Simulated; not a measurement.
# Angle-resolved view of the (111) face of fcc Al (5-atom slab), part 3 of 3

Aim: the bands that angle-resolved photoemission would see on the (111) face of fcc Al (5-atom slab), and the vacuum level.

From the literature, measured:
- Work function, clean Al(111): 4.24 eV (quoted literature experimental value). Quoted in “Microstructure, Corrosion and Mechanical Properties of TiC Particles/Al-5Mg Composite Fillers for Tungsten Arc Welding of 5083 Aluminum Alloy”, 2019, pmc:6766326.

DFT, PBEsol, plane-wave PAW, scalar-relativistic; PAW set soft_1.

So far, work function, upper face (eV): step 2 (relaxation) 4.18.

**3. Bands by layer (continued)**

Shapes are the site's partial DOS without matrix elements, which overweights lines from ligand s bands. Emission peaks, by row:

```
                line  energy (eV)  height (%)
           Al K-beta        -2.55         100
Al K-beta, E along x        -2.55       100.3
Al K-beta, E along y        -2.55       100.3
Al K-beta, E along z         -6.8       52.32
Al K-beta, E along z         -2.6       99.27
Al K-beta, E along z        -0.95       107.1
             Al L2,3        -6.45       62.67
             Al L2,3         -3.5        76.9
             Al L2,3        -0.75         100
```

Broadened DOS, unweighted empty DOS against E, zero at the Fermi level; read off at these points:

```
E (eV)  broadened DOS, unweighted empty DOS (states/eV/cell)
 -0.93                                                2.5e-5
 -0.82                                                1.7e-4
 -0.62                                               0.00440
 -0.53                                                0.0168
 -0.33                                                 0.141
 -0.23                                                 0.313
 -0.03                                                 0.961
  0.07                                                  1.36
  0.28                                                  2.00
  0.38                                                  2.17
  0.57                                                  2.26
  0.68                                                  2.23
  0.88                                                  2.12
  0.97                                                  2.08
  1.18                                                  2.16
  1.27                                                  2.28
  1.48                                                  2.53
  1.57                                                  2.59
  1.77                                                  2.66
  1.88                                                  2.72
  2.08                                                  2.81
  2.17                                                  2.74
```

Recipe: projected DOS times atomic cross section and asymmetry factor (unpolarised light, 54.7° from the beam), occupied states only, Fermi edge at 300 K, a Lorentzian width of 0.2 eV growing by 0 eV per eV of binding energy, and a resolution of 0.3 eV. Each atom is damped by exp[−depth/(λ cos θ)], θ = 60° from the normal, λ from the universal curve. Curves are cut 10 eV under the photon energy, above any shell that the free atom's threshold puts out of reach, or at the lower edge of the window: 11.2 eV at 21.2 eV, 12.7 eV at 150 eV, 12.7 eV at 1486.7 eV, 12.7 eV at 5950 eV and 12.7 eV at 8047.8 eV. Matrix elements of the solid and inelastic losses aren't modelled, nor non-dipole terms, which matter above 3 keV.

How the area divides among the shells (%):

```csv
shell,21.2 eV,150 eV,1486.7 eV,5950 eV,8047.8 eV
Al 3s,51.9,43.2,81.0,93.9,95.4
Al 3p,48.1,56.8,19.0,6.1,4.6
```

Cross sections used, in Mb an electron:

```
shell  21.2 eV  150 eV  1486.7 eV  5950 eV  8047.8 eV
Al 3s     0.15   0.028     3.5e-4   1.0e-5     4.3e-6
Al 3p    0.070   0.018     4.0e-5   3.1e-7     1.0e-7
```

Regions along c: top from 13.4 to 20.3 Å, middle from 10.0 to 13.4 Å.

States with weight above 0.08 nearest the zero at K of the zone, within the window kept, -7.9 to 2.4 eV (levels that the program groups as degenerate share a row):

```
E (eV)  weight, total  weight, top  weight, middle
 -3.13           2.00         0.43            1.14
 -3.08           1.00         0.27            0.47
 -2.48           1.00         0.41            0.18
 -2.39           2.00         0.90            0.20
 -1.56           2.00         0.66            0.68
 -1.04           1.00         0.38            0.25
 -0.27           1.00         0.38            0.24
  0.68           2.00         0.69            0.61
  2.30           2.00         0.84            0.32
  2.35           1.00         0.36            0.29
```

States with weight above 0.08 nearest the zero at Γ of the zone, within the window kept, -7.9 to 2.4 eV (levels that the program groups as degenerate share a row):

| E (eV) | weight, total | weight, top | weight, middle |
| --- | --- | --- | --- |
| -7.51 | 1.00 | 0.35 | 0.29 |
| -5.54 | 1.00 | 0.40 | 0.19 |
| -3.53 | 1.00 | 0.36 | 0.28 |
| -1.07 | 1.00 | 0.39 | 0.21 |
| 1.28 | 1.00 | 0.41 | 0.18 |

States with weight above 0.08 nearest the zero at M of the zone, within the window kept, -7.9 to 2.4 eV (levels that the program groups as degenerate share a row):

```csv
E (eV),"weight, total","weight, top","weight, middle"
-4.32,1.00,0.42,0.15
-4.28,1.00,0.45,0.10
-3.37,1.00,0.34,0.32
-3.10,1.00,0.35,0.30
-1.86,1.00,0.36,0.27
-1.41,1.00,0.35,0.31
0.26,1.00,0.42,0.15
0.33,1.00,0.38,0.24
1.97,1.00,0.37,0.26
2.25,1.00,0.36,0.28
```

The largest force component on a free atom is 0.018 eV/Å, so the atoms are at rest for these settings too. At the Fermi level the DOS is 2.01 states/eV a cell, and on the broadened curves Al 3p holds 70 % of the total there.

**4. Results**

```yaml
work_function: 4.17 eV
```

What this shows: The Fermi level of the (111) face of fcc Al (5-atom slab) lies 4.17 eV below the vacuum. No level with weight over 0.3 between −3.0 and 2.4 eV at the labelled points has over 36 % of its weight in the top region and under 6 % in the middle, the test used here for a surface state; levels near these limits can still be surface states of a thicker slab. At 21.2 eV the valence spectrum has its highest listed peaks within 10.8 eV at 0.4 eV (Al 3s), 0.9 eV (Al 3s), 2.2 eV (Al 3p), 3.0 eV (Al 3p) and 3.5 eV (Al 3p). At 1486.7 eV the valence spectrum has its highest listed peaks within 12.2 eV at 0.4 eV (Al 3s), 0.9 eV (Al 3s), 3.5 eV (Al 3s), 4.7 eV (Al 3s) and 5.4 eV (Al 3s). The shell named is the one with most of the intensity, cross sections included, not always the one with most states there. In the main run, from 1486.7 eV towards hard X-rays the Al 3s share grows by 14 points, as its cross section falls more slowly with photon energy than those of the shells it gains on. Against experiment, the work function is 4.17 eV here and 4.24 eV measured (quoted in “Microstructure, Corrosion and Mechanical Properties of TiC Particles/Al-5Mg Composite Fillers for Tungsten Arc Welding of 5083 Aluminum Alloy”, 2019, pmc:6766326), 0.07 eV lower in the calculation. Small or evenly spaced maxima in the DOS and spectra can be ripples of the k-mesh or the slab's few quantum-well levels. The slab's own atoms span 9.3 Å, so bulk bands appear as a few quantum-well levels, and states of the two faces can mix.

Run times and hardware (PBEsol, Al, 5 atoms, cutoff 420 eV), all on 4 threads of Arm Neoverse V1, shared host:

| run | k-mesh | wall time |
| --- | --- | --- |
| relaxation of atoms | 12×12×1 | 2.3 s |
| SCF, states at listed k-points and DOS | 18×18×1 | 4.5 s |

[Logs are printed without paths, hosts, clocks, repeated set-up lines and the standing remarks that a program may print on its own settings, such as how far it seeks lower states.]

[Hosts, paths, dates, database ids (printed as entryN), source tags and the programs' standing remarks are cut or masked in the printed files.]

[Maps of the electrostatic potential energy from the program leave out the sawtooth potential of an applied field or a dipole correction, so their vacuum need not be flat; work functions include it.]
